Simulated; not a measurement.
## Charge state 0 of P_Zn in ZnS (F-43m)

Wanted: the geometry of P_Zn at charge 0 in ZnS (F-43m), and the states that it brings. We take a cell of 54 host atoms with 1 Zn taken out and 1 P put in.

Main program and level: unnamed code; plane-wave PAW DFT, r2SCAN; relaxation and single points of a defect supercell.

## 1. Starting point

The cell holds 54 atoms: 26 Zn, 27 S and 1 P. Its edges and angles: a = 11.435 Å, b = 11.435 Å, c = 11.435 Å, α = 60.0°, β = 60.0°, γ = 60.0°. It derives from ZnS (space group F-43m). Nearest the centre at fractional (0.667, 0.333, 0.667): P47 at 0.00 Å, S22 at 2.33 Å, S40 at 2.33 Å, S24 at 2.33 Å, S28 at 2.33 Å, Zn11 at 3.81 Å, Zn51 at 3.81 Å, Zn43 at 3.81 Å.

As a file:

```xyz
54
Lattice="0.0000 8.0855 8.0855 8.0855 0.0000 8.0855 8.0855 8.0855 0.0000" Properties=species:S:1:pos:R:3 pbc="T T T"
Zn    0.0000    0.0000    0.0000
S     4.0427    4.0427    4.0427
Zn    2.6952    2.6952    0.0000
S     6.7379    6.7379    4.0427
Zn    5.3903    5.3903    0.0000
S     9.4331    9.4331    4.0427
Zn    2.6952    0.0000    2.6952
S     6.7379    4.0427    6.7379
Zn    5.3903    2.6952    2.6952
S     9.4331    6.7379    6.7379
Zn    8.0855    5.3903    2.6952
S    12.1282    9.4331    6.7379
Zn    5.3903    0.0000    5.3903
S     9.4331    4.0427    9.4331
Zn    8.0855    2.6952    5.3903
S    12.1282    6.7379    9.4331
Zn   10.7806    5.3903    5.3903
S    14.8234    9.4331    9.4331
Zn    0.0000    2.6952    2.6952
S     4.0427    6.7379    6.7379
Zn    2.6952    5.3903    2.6952
S     6.7379    9.4331    6.7379
Zn    5.3903    8.0855    2.6952
S     9.4331   12.1282    6.7379
Zn    2.6952    2.6952    5.3903
S     6.7379    6.7379    9.4331
Zn    5.3903    5.3903    5.3903
S     9.4331    9.4331    9.4331
Zn    8.0855    8.0855    5.3903
S    12.1282   12.1282    9.4331
Zn    5.3903    2.6952    8.0855
S     9.4331    6.7379   12.1282
Zn    8.0855    5.3903    8.0855
S    12.1282    9.4331   12.1282
Zn   10.7806    8.0855    8.0855
S    14.8234   12.1282   12.1282
Zn    0.0000    5.3903    5.3903
S     4.0427    9.4331    9.4331
Zn    2.6952    8.0855    5.3903
S     6.7379   12.1282    9.4331
Zn    5.3903   10.7806    5.3903
S     9.4331   14.8234    9.4331
Zn    2.6952    5.3903    8.0855
S     6.7379    9.4331   12.1282
Zn    5.3903    8.0855    8.0855
S     9.4331   12.1282   12.1282
P     8.0855   10.7806    8.0855
S    12.1282   14.8234   12.1282
Zn    5.3903    5.3903   10.7806
S     9.4331    9.4331   14.8234
Zn    8.0855    8.0855   10.7806
S    12.1282   12.1282   14.8234
Zn   10.7806   10.7806   10.7806
S    14.8234   14.8234   14.8234
```

Screening for the image-charge correction: ε∞ = 6.09, ε0 = 9.21, computed on the host (DFPT, PBEsol, on the r2SCAN cell), and a cell off the functional's own equilibrium shifts the ionic part.

The cell's shortest repeat is 11.4 Å.

The run is spin-polarised, with the moment locked to 1 μB.

## 2. Relaxation, r2SCAN

Random displacements of about 0.05 Å break the site symmetry at the start, so that the relaxation can reach a distorted minimum if there is one. Forces are taken at one point at (¼, ¼, ¼). The electron count is odd, so at least one spin is unpaired; this run locks the moment at 1 μB.

File q0_M1.relax/input.yaml:

```yaml
crystal:
  lattice:
    - [0.0, 2.69516123, 2.69516123]
    - [2.69516123, 0.0, 2.69516123]
    - [2.69516123, 2.69516123, 0.0]
  atoms:
    - { symbol: Zn, position: [0.0, 0.0, 0.0] }
    - { symbol: S, position: [0.75, 0.75, 0.75] }
  supercell: [3, 3, 3]
  defects: [{ substitution: { at: 46, symbol: P } }]
basis:
  ecutwfc: 500
  xc_grid: 2
hamiltonian:
  xc: r2scan
  pseudopotentials: { kind: paw, paw: { folder: soft_1 } }
kpoints:
  mp_grid: { grid: [1, 1, 1], shift: [0.25, 0.25, 0.25] }
magnetization:
  spin_polarized: true
  initial_magnetization: 1
  spin_locking: { lock_magnetization: hard }
scf:
  occupations: { method: fixed }
  max_iter: 80
output:
  forces: true
  charged_corrections: { epsilon: 6.09, static_epsilon: 9.21 }
relax:
  f_tol: 0.02
  max_steps: 80
  random_displacement: { amplitude: 0.05, seed: 3843 }
checkpoint:
  write: "../q0_M1.relax.run"
  compress: false
  write_wavefunctions: true
  write_every: 100000
```

Started as:

```
$ dft run input.yaml --threads 4 --pin off --max-ram 15073MiB --backend cpu --events-out ev --progress --plain --runs-dir out
```

Numbers of over 12 decimals in the logs are rounded to 6 here.

The program printed:

```text
[... repeated set-up lines and file paths are left out, and long positions are rounded to six places ...]
Warning: This run holds its total moment fixed (magnetization.spin_locking.lock_magnetization: hard) and mixes its density by anderson or broyden (scf.mixing.algorithm, typed or taken by auto). [...]
Engine: dft, aarch64-unknown-linux-gnu
Pseudopotentials: kind: paw
Pseudopotential: Zn, paw, valence charge 12, recommended cutoff 500 eV (meta_gga), soft_1/Zn.paw
Pseudopotential: S, paw, valence charge 6, recommended cutoff 500 eV (meta_gga), soft_1/S.paw
Pseudopotential: P, paw, valence charge 5, recommended cutoff 500 eV (meta_gga), soft_1/P.paw
Functional definition: r2SCAN
  parameter k0 = 0.174
  parameter k1 = 0.065
  parameter a1 = 4.9479
  exchange = r2scan_x(k0 = k0, k1 = k1, a1 = a1)
  correlation = r2scan_c
Crystal: 54 atoms, lattice volume = 1057.178 Å³
Basis set: ecut = 500 eV, 26813 PW (Γ), exchange–correlation on 180×180×180 points (8 copies of the dense FFT grid, shifted against one another)
Bands: 294, of which v1, the nominal top of the filled ones, is band 240 counted from 1 (239 counted from 0)
Symmetry: 1 space group operations
k-points: 1
Non-local potential: Zn, projectors of the file, l = 0: 2, l = 1: 2, l = 2: 3, l = 3: 1
Non-local potential: S, projectors of the file, l = 0: 2, l = 1: 2, l = 2: 1
Non-local potential: P, projectors of the file, l = 0: 2, l = 1: 2, l = 2: 1
PAW form: soft (Blöchl's): semilocal exchange-correlation on the pseudo side does not see the compensation charge
PAW frozen core: Zn, regenerated for the run's functional (the file was generated under x = pbe(κ = 0.804, μ = 0.219515), c = pbe(β = 0.066725))
PAW frozen core: S, regenerated for the run's functional (the file was generated under x = pbe(κ = 0.804, μ = 0.219515), c = pbe(β = 0.066725))
PAW frozen core: P, regenerated for the run's functional (the file was generated under x = pbe(κ = 0.804, μ = 0.219515), c = pbe(β = 0.066725))
PAW one-centre angular grid: Zn, 590 points (default); XC on 160 Gauss nodes
PAW one-centre angular grid: S, 302 points (default); XC on 160 Gauss nodes
PAW one-centre angular grid: P, 302 points (default); XC on 160 Gauss nodes
Initial density: superposition of atomic densities (chi_scale 0.1, normalization cell, long waves kept (reshape's long-wave potential 0.16 eV rms))
Starting moments: Σ|m| = 1 μB on 54 of 54 sites
Initial wavefunctions: pseudopotential atomic-orbital guess
Functional: x = r2scan, c = r2scan; τ floored in thin density (d = 2e-4 eV/Å³)
SCF iter   1: F=—  HF=-111730.941045 eV  |F-HF|=—  |Δ(HF+E_count)|=         —  Δρ=2.83e-2 (↑2.62e-2 ↓2.83e-2)  dr2=2.37e1  dr2_τ=1.08e-1  dr2_m=1.60e-2  M=1.000 μB ∫|m|=1.001 μB  β_m=1.20  ethr=3.10e-3  ⟨swp⟩=6.0  Hψ=2148  notcnv=0  defer=100
preconditioner: auto → Resta (q_TF=auto, 2.391 Å⁻¹)  ε∞=5.4  [insulator: Δε(μ)=0.356 eV  Ē_g=11.895 eV  n_scr=258 (ndim 8)  ℏωp=25.0 eV  f_vac=0.000  ε∞_Penn≈5.4]
spin=Collinear: Resta preconditioning applied to the charge; magnetization (m = ρ↑ − ρ↓) channel mixes plain (no charge-response kernel on spin).
SCF iter   2: F=—  HF=-111728.415703 eV  |F-HF|=—  |Δ(HF+E_count)|=    2.53e0  Δρ=1.59e-2 (↑1.59e-2 ↓1.54e-2)  dr2=7.14e0  dr2_τ=1.72e-2  dr2_m=5.08e-2  M=1.000 μB ∫|m|=1.077 μB  β_m=1.20  ethr=3.10e-3  ⟨swp⟩=2.5  Hψ=993  notcnv=0  defer=103  κ⁻¹=1.0e0(r=1)
SCF iter   3: F=—  HF=-111728.386679 eV  |F-HF|=—  |Δ(HF+E_count)|=   2.90e-2  Δρ=7.68e-3 (↑7.48e-3 ↓7.68e-3)  dr2=1.96e0  dr2_τ=4.37e-3  dr2_m=1.27e-2  M=1.000 μB ∫|m|=1.317 μB  β_m=1.20  ethr=1.49e-3  ⟨swp⟩=3.0  Hψ=976  notcnv=0  defer=105  κ⁻¹=6.4e-2(r=2)
SCF iter   4: F=—  HF=-111728.364070 eV  |F-HF|=—  |Δ(HF+E_count)|=   2.26e-2  Δρ=2.98e-3 (↑2.94e-3 ↓2.98e-3)  dr2=3.08e-1  dr2_τ=1.32e-3  dr2_m=9.28e-3  M=1.000 μB ∫|m|=1.220 μB  β_m=1.20  ethr=4.10e-4  ⟨swp⟩=2.5  Hψ=1073  notcnv=0  defer=105  κ⁻¹=2.1e-2(r=3)
SCF iter   5: F=—  HF=-111728.463997 eV  |F-HF|=—  |Δ(HF+E_count)|=   9.99e-2  Δρ=1.70e-3 (↑1.67e-3 ↓1.70e-3)  dr2=8.17e-2  dr2_τ=3.42e-4  dr2_m=1.97e-3  M=1.000 μB ∫|m|=1.189 μB  β_m=1.20  ethr=6.42e-5  ⟨swp⟩=3.0  Hψ=974  notcnv=0  defer=105  κ⁻¹=4.4e-3(r=4)
SCF iter   6: F=—  HF=-111728.480409 eV  |F-HF|=—  |Δ(HF+E_count)|=   1.64e-2  Δρ=1.22e-3 (↑1.22e-3 ↓1.05e-3)  dr2=3.93e-2  dr2_τ=1.21e-4  dr2_m=7.06e-4  M=1.000 μB ∫|m|=1.179 μB  β_m=1.20  ethr=1.71e-5  ⟨swp⟩=3.5  Hψ=979  notcnv=0  defer=105  κ⁻¹=1.1e-3(r=5)
SCF iter   7: F=—  HF=-111728.482508 eV  |F-HF|=—  |Δ(HF+E_count)|=   2.10e-3  Δρ=8.40e-4 (↑8.40e-4 ↓6.27e-4)  dr2=2.41e-2  dr2_τ=4.25e-5  dr2_m=2.62e-4  M=1.000 μB ∫|m|=1.187 μB  β_m=1.20  ethr=8.21e-6  ⟨swp⟩=3.5  Hψ=1401  notcnv=0  defer=105  κ⁻¹=1.5e-4(r=6)
SCF iter   8: F=—  HF=-111728.480160 eV  |F-HF|=—  |Δ(HF+E_count)|=   2.35e-3  Δρ=5.18e-4 (↑5.18e-4 ↓4.42e-4)  dr2=1.24e-2  dr2_τ=1.63e-5  dr2_m=5.09e-5  M=1.000 μB ∫|m|=1.194 μB  β_m=1.20  ethr=5.04e-6  ⟨swp⟩=3.5  Hψ=1401  notcnv=0  defer=105  κ⁻¹=8.5e-5(r=7)
SCF iter   9: F=—  HF=-111728.477842 eV  |F-HF|=—  |Δ(HF+E_count)|=   2.32e-3  Δρ=2.42e-4 (↑1.84e-4 ↓2.42e-4)  dr2=1.56e-3  dr2_τ=1.14e-5  dr2_m=2.08e-4  M=1.000 μB ∫|m|=1.198 μB  β_m=1.20  ethr=2.59e-6  ⟨swp⟩=3.5  Hψ=1189  notcnv=0  defer=105  κ⁻¹=4.6e-5(r=8)
SCF iter  10: F=—  HF=-111728.481113 eV  |F-HF|=—  |Δ(HF+E_count)|=   3.27e-3  Δρ=3.20e-4 (↑3.20e-4 ↓9.94e-5)  dr2=1.39e-3  dr2_τ=1.11e-5  dr2_m=2.77e-4  M=1.000 μB ∫|m|=1.193 μB  β_m=1.20  ethr=3.26e-7  ⟨swp⟩=3.5  Hψ=1581  notcnv=0  defer=105  κ⁻¹=4.2e-5(r=8)
SCF iter  11: F=—  HF=-111728.481952 eV  |F-HF|=—  |Δ(HF+E_count)|=   8.38e-4  Δρ=2.62e-4 (↑2.62e-4 ↓9.02e-5)  dr2=1.03e-3  dr2_τ=6.81e-6  dr2_m=1.71e-4  M=1.000 μB ∫|m|=1.192 μB  β_m=1.20  ethr=2.90e-7  ⟨swp⟩=3.0  Hψ=1424  notcnv=0  defer=105  κ⁻¹=1.9e-5(r=8)
SCF iter  12: F=—  HF=-111728.483008 eV  |F-HF|=—  |Δ(HF+E_count)|=   1.06e-3  Δρ=1.11e-4 (↑1.11e-4 ↓7.00e-5)  dr2=2.59e-4  dr2_τ=1.28e-6  dr2_m=2.01e-5  M=1.000 μB ∫|m|=1.190 μB  β_m=1.20  ethr=2.15e-7  ⟨swp⟩=4.0  Hψ=1879  notcnv=0  defer=105  κ⁻¹=3.6e-5(r=8)
SCF iter  13: F=—  HF=-111728.483260 eV  |F-HF|=—  |Δ(HF+E_count)|=   2.52e-4  Δρ=5.68e-5 (↑5.66e-5 ↓5.68e-5)  dr2=1.00e-4  dr2_τ=3.03e-7  dr2_m=1.82e-6  M=1.000 μB ∫|m|=1.187 μB  β_m=1.20  ethr=5.42e-8  ⟨swp⟩=4.0  Hψ=1875  notcnv=0  defer=105  κ⁻¹=1.9e-4(r=8)
SCF iter  14: F=—  HF=-111728.483326 eV  |F-HF|=—  |Δ(HF+E_count)|=   6.67e-5  Δρ=3.78e-5 (↑3.78e-5 ↓3.43e-5)  dr2=4.76e-5  dr2_τ=8.00e-8  dr2_m=5.93e-7  M=1.000 μB ∫|m|=1.185 μB  β_m=1.20  ethr=2.09e-8  ⟨swp⟩=3.0  Hψ=1391  notcnv=0  defer=105  κ⁻¹=4.1e-4(r=8)
[...]
SCF iter   2: F=—  HF=-111730.017566 eV  |F-HF|=—  |Δ(HF+E_count)|=   2.43e-3  Δρ=1.29e-4 (↑1.29e-4 ↓1.24e-4)  dr2=6.43e-4  dr2_τ=2.02e-6  dr2_m=4.56e-6  M=1.000 μB ∫|m|=1.140 μB  β_m=1.20  ethr=3.15e-7  ⟨swp⟩=3.0  Hψ=1552  notcnv=0  defer=105  κ⁻¹=1.0e0(r=1)
SCF iter   3: F=—  HF=-111730.017563 eV  |F-HF|=—  |Δ(HF+E_count)|=   3.31e-6  Δρ=8.22e-5 (↑8.17e-5 ↓8.22e-5)  dr2=2.49e-4  dr2_τ=7.48e-7  dr2_m=4.07e-7  M=1.000 μB ∫|m|=1.140 μB  β_m=1.20  ethr=1.34e-7  ⟨swp⟩=2.0  Hψ=967  notcnv=0  defer=102  κ⁻¹=9.6e-2(r=2)
SCF iter   4: F=—  HF=-111730.017569 eV  |F-HF|=—  |Δ(HF+E_count)|=   6.42e-6  Δρ=3.20e-5 (↑3.09e-5 ↓3.20e-5)  dr2=3.88e-5  dr2_τ=1.62e-7  dr2_m=4.52e-7  M=1.000 μB ∫|m|=1.140 μB  β_m=1.20  ethr=5.20e-8  ⟨swp⟩=2.5  Hψ=967  notcnv=0  defer=101  κ⁻¹=8.1e-3(r=3)
SCF iter   5: F=—  HF=-111730.018211 eV  |F-HF|=—  |Δ(HF+E_count)|=   6.41e-4  Δρ=1.44e-5 (↑1.44e-5 ↓1.37e-5)  dr2=1.02e-5  dr2_τ=4.73e-8  dr2_m=1.42e-7  M=1.000 μB ∫|m|=1.140 μB  β_m=1.20  ethr=8.10e-9  ⟨swp⟩=2.5  Hψ=967  notcnv=0  defer=101  κ⁻¹=3.7e-3(r=4)
SCF iter   6: F=—  HF=-111730.018212 eV  |F-HF|=—  |Δ(HF+E_count)|=   9.77e-7  Δρ=6.63e-6 (↑6.63e-6 ↓6.48e-6)  dr2=2.10e-6  dr2_τ=1.12e-8  dr2_m=4.72e-8  M=1.000 μB ∫|m|=1.140 μB  β_m=1.20  ethr=2.12e-9  ⟨swp⟩=2.0  Hψ=966  notcnv=0  defer=101  κ⁻¹=9.9e-4(r=5)
SCF iter   7: F=—  HF=-111730.018212 eV  |F-HF|=—  |Δ(HF+E_count)|=   4.58e-7  Δρ=4.08e-6 (↑4.08e-6 ↓3.98e-6)  dr2=6.16e-7  dr2_τ=3.88e-9  dr2_m=3.97e-9  M=1.000 μB ∫|m|=1.140 μB  β_m=1.20  ethr=4.38e-10  ⟨swp⟩=3.0  Hψ=1180  notcnv=0  defer=101  κ⁻¹=1.3e-4(r=6)
SCF iter   8: F=—  HF=-111730.018212 eV  |F-HF|=—  |Δ(HF+E_count)|=   1.34e-7  Δρ=2.02e-6 (↑1.99e-6 ↓2.02e-6)  dr2=1.43e-7  dr2_τ=8.33e-10  dr2_m=2.43e-9  M=1.000 μB ∫|m|=1.140 μB  β_m=1.20  ethr=1.29e-10  ⟨swp⟩=2.5  Hψ=967  notcnv=0  defer=101  κ⁻¹=5.1e-5(r=7)
SCF iter   9: F=—  HF=-111730.018212 eV  |F-HF|=—  |Δ(HF+E_count)|=   6.04e-8  Δρ=8.03e-7 (↑7.50e-7 ↓8.03e-7)  dr2=2.72e-8  dr2_τ=1.59e-10  dr2_m=6.13e-10  M=1.000 μB ∫|m|=1.140 μB  β_m=1.20  ethr=2.09e-11  ⟨swp⟩=4.5  Hψ=2035  notcnv=0  κ⁻¹=1.0e-5(r=8)
SCF iter  10: F=-111730.018212 eV  HF=-111730.018212 eV  |F-HF|=3.20e-10  |Δ(HF+E_count)|=   1.06e-8  Δρ=4.88e-7 (↑4.88e-7 ↓4.82e-7)  dr2=1.20e-8  dr2_τ=5.38e-11  dr2_m=4.09e-11  M=1.000 μB ∫|m|=1.140 μB  ethr=5.68e-12  ⟨swp⟩=4.0  Hψ=1768  notcnv=0
SCF 10 converged in 10 iterations: F = -111730.018212 eV  dr2 = 1.20e-8
relax step  10: F+E_penalty+E_count = -111730.01821244 eV  Δ(F+E_penalty+E_count) = -3.292e-4 eV  max|allowed force component| = 1.302e-2 eV/Å  Δτ_max = 0.0165 Å  (10 SCF iters, accepted)
NSCF: frozen V_eff on 1 k-points
the band table was solved once a step of the walk had ended and its energy, with any forces and stress, was formed, with the checks that follow a solve (2625 applications of the Hamiltonian). They found nothing against the state; [...]
iter 1 solved again at ethr=2.52e-12 eV; its pass at ethr=3.10e-3 eV (dr2=1.21e-8 eV) is discarded
SCF iter   1: F=—  HF=-111730.018212 eV  |F-HF|=—  |Δ(HF+E_count)|=         —  Δρ=4.88e-7 (↑4.88e-7 ↓4.82e-7)  dr2=1.20e-8  dr2_τ=5.38e-11  dr2_m=4.10e-11  M=1.000 μB ∫|m|=1.140 μB  β_m=1.20  ethr=2.52e-12  ⟨swp⟩=2.0  Hψ=2083  notcnv=0
SCF iter   2: F=-111730.018212 eV  HF=-111730.018212 eV  |F-HF|=5.24e-10  |Δ(HF+E_count)|=  7.28e-10  Δρ=3.76e-7 (↑3.72e-7 ↓3.76e-7)  dr2=7.65e-9  dr2_τ=2.88e-11  dr2_m=2.24e-12  M=1.000 μB ∫|m|=1.140 μB  ethr=2.51e-12  ⟨swp⟩=2.0  Hψ=1075  notcnv=0
SCF 11 converged in 2 iterations: F = -111730.018212 eV  dr2 = 7.65e-9
NSCF: frozen V_eff on 1 k-points
the band table was solved once a step of the walk had ended and its energy, with any forces and stress, was formed, with the checks that follow a solve (1819 applications of the Hamiltonian). They found nothing against the state; [...]
SCF converged after 2 iterations
Stability not checked: this state was not tested for a lower state beside it, because the mixer in use, unlike msr1, does not test its closes by its own steps (another_mixer; see scf.mixing.algorithm and scf.lower_state_search)
Magnetization: 1.0000 μB (240.0000 up, 239.0000 down)
Absolute magnetization: 1.1451 μB (∫|ρ↑−ρ↓|, with the PAW one-centre terms)
Spin contamination: 0.0067 ħ² per cell (⟨S²⟩ above its minimum at these occupations)
Per-site moments (μB) at R_I (Å): [(0.000323262, 0.961997), (-0.000693542, 0.959289), (-2.630930286961136e-7, 0.961249), [... 51 left out ...]
Free energy (F): -111730.018212 eV
Harris-Foulkes:  -111730.018212 eV  (|F-HF|=5.24e-10)
Internal energy: -111730.018212 eV  (E = F + TS)
E sigma→0 (E₀):  -111730.018212 eV
Fermi energy:    6.492762 (↑ 6.492762, ↓ 5.823340) eV
--- Per-component energies (eV) ---
  E_band       = -37.158982
  E_kinetic    = 6729.711523
  E_local      = -59745.094082  (includes V_loc(G=0)·N_el)
  E_nonlocal   = 22449.730930
  E_hartree    = 22889.753168
  E_xc         = -4155.060098
  E_vxc        = -3807.556153  (∫ρ·V_xc dr)
  E_paw        = -67052.471146  (= ΣΔE_a)
  E_vpaw       = -11628.067153  (= ΣTr[D̂ρ^β])
  E_aug_tail   = 0.001822  (compensation charges beyond the density's cutoff)
  E_vtau       = 184.607747  (kinetic-family band-sum trace: ∫τ·v_τ [+ j·A + Jᵃ·Aᵃ] dr)
  E_ewald      = -32838.787748
  E_core_change = -7.802582  (= ΣΔE_core)
  E_smearing   = -0.000000  (= −TS)
  E_closure    = 0.000000  (closes the sum)
  Σ components = -111730.018212   (vs F -111730.018212, Δ=0.00e0)
--- Forces (eV/Å), atoms counted from 1 ---
  atom   1  Zn    -0.00037036    -0.00057275    -0.00067513
  atom   2  S     -0.00106365     0.00179254    -0.00201131
  [... 8 atoms left out ...]
  atom  11  Zn     0.00021388    -0.00326212    -0.00124277
  [... 10 atoms left out ...]
  atom  22  S      0.00376945     0.00405360     0.00243801
  [... 1 atom left out ...]
  atom  24  S      0.00845345     0.00320929    -0.00887971
  atom  25  Zn    -0.00087510     0.00191489     0.00194579
  [... 2 atoms left out ...]
  atom  28  S     -0.00220579     0.00852622    -0.00191884
  [... 6 atoms left out ...]
  atom  35  Zn     0.00250630    -0.00285827    -0.00251730
  [... 4 atoms left out ...]
  atom  40  S     -0.01299431     0.00569404     0.01003420
  [... 2 atoms left out ...]
  atom  43  Zn    -0.00332476    -0.00184921     0.00050539
  [... 3 atoms left out ...]
  atom  47  P      0.00435334    -0.01298710    -0.00006823
  [... 5 atoms left out ...]
  atom  53  Zn    -0.00020200    -0.00021675    -0.00105127
  [... 1 atom left out ...]
  max |Σ_I F_I| component: 1.31e-3 eV/Å
--- Band table (eV) ---
  k-point 0 ↑: bands = ["-8.3857", "-7.8830", "-7.6115", "-7.6093", [... 286 left out ...] "12.6960", "12.7596", "12.8962", "12.8985"]
  k-point 0 ↓: bands = ["-8.2872", "-7.8481", "-7.5958", "-7.5806", [... 286 left out ...] "12.7022", "12.7702", "12.9046", "12.9066"]
--- Relaxed structure (10 steps of the walk, 10 accepted, 0 SCFs on fresh bases) ---
  F+E_penalty+E_count = -111730.01821244 eV   max|allowed force component| = 1.302e-2 eV/Å
  atoms:
    - { symbol: Zn, position: [-0.001153, -0.002196, -0.000272] }
    - { symbol: S, position: [0.249598, 0.248167, 0.250575] }
    [... 8 atoms left out ...]
    - { symbol: Zn, position: [0.005078, 0.332338, 0.666729] }
    [... 10 atoms left out ...]
    - { symbol: S, position: [0.587930, 0.254934, 0.588832] }
    [... 1 atom left out ...]
    - { symbol: S, position: [0.577147, 0.242536, 0.933362] }
    - { symbol: Zn, position: [0.326377, 0.331829, 0.001571] }
    [... 2 atoms left out ...]
    - { symbol: S, position: [0.575516, 0.601318, 0.576234] }
    [... 6 atoms left out ...]
    - { symbol: Zn, position: [0.325844, 0.668070, 0.665803] }
    [... 4 atoms left out ...]
    - { symbol: S, position: [0.932204, 0.242698, 0.578101] }
    [... 2 atoms left out ...]
    - { symbol: Zn, position: [0.665770, 0.332324, 0.006028] }
    [... 3 atoms left out ...]
    - { symbol: P, position: [0.696074, 0.362995, 0.696913] }
    [... 5 atoms left out ...]
    - { symbol: Zn, position: [0.665358, 0.672142, 0.666183] }
    [... 1 atom left out ...]
```

Elapsed: 13 min, on 4 threads of Arm Neoverse V1, shared host; peak memory 4.9 GiB.

Step by step:

| step | energy less that of the first step (eV) | largest force component (eV/Å) |
| --- | --- | --- |
| 1 | 0.0000 | 2.3083 |
| 2 | -0.9369 | 0.9582 |
| 3 | -1.3290 | 0.5372 |
| 4 | -1.4481 | 0.2147 |
| 5 | -1.5055 | 0.1497 |
| 6 | -1.5282 | 0.1215 |
| 7 | -1.5329 | 0.0576 |
| 8 | -1.5341 | 0.0295 |
| 9 | -1.5346 | 0.0216 |
| 10 | -1.5349 | 0.0130 |

The atoms that moved most (Å, from the sites as typed, ahead of the random displacement, the mean shift of all atoms taken out):

| atom | dx | dy | dz | length |
| --- | --- | --- | --- | --- |
| P47 | 0.483 | 0.482 | 0.483 | 0.836 |
| S28 | 0.086 | -0.121 | 0.088 | 0.173 |
| S24 | 0.073 | 0.085 | -0.105 | 0.153 |
| S40 | -0.103 | 0.083 | 0.072 | 0.151 |
| S22 | 0.083 | 0.081 | 0.083 | 0.143 |
| Zn41 | 0.056 | -0.058 | 0.056 | 0.099 |
| Zn45 | 0.056 | 0.055 | -0.056 | 0.097 |
| Zn29 | -0.056 | 0.055 | 0.056 | 0.097 |

The largest force component ends at 0.0130 eV/Å, within the tolerance of 0.02 eV/Å. The energy fell by 1.53 eV, counted from the randomly displaced start.

Neighbours of P47 at the end:

| atom | distance (Å) |
| --- | --- |
| S40 | 2.348 |
| S24 | 2.351 |
| S28 | 2.370 |
| S22 | 3.028 |
| Zn53 | 3.222 |
| Zn11 | 3.223 |
| Zn43 | 3.224 |
| S30 | 3.745 |
| S46 | 3.745 |
| S42 | 3.751 |

(Continued in part 2 of 2.)

[Logs are printed without paths, hosts, clocks, repeated set-up lines and the standing remarks that a program may print on its own settings, such as how far it seeks lower states.]

[Hosts, paths, dates, database ids (printed as entryN), source tags and the programs' standing remarks are cut or masked in the printed files.]

[A defect's name tells the site on which it was built; relaxed atoms can leave that site.]

[For some hosts the program warned that the k-mesh of the response run may be too coarse for force constants and the static dielectric constant; such warnings are not shown here.]
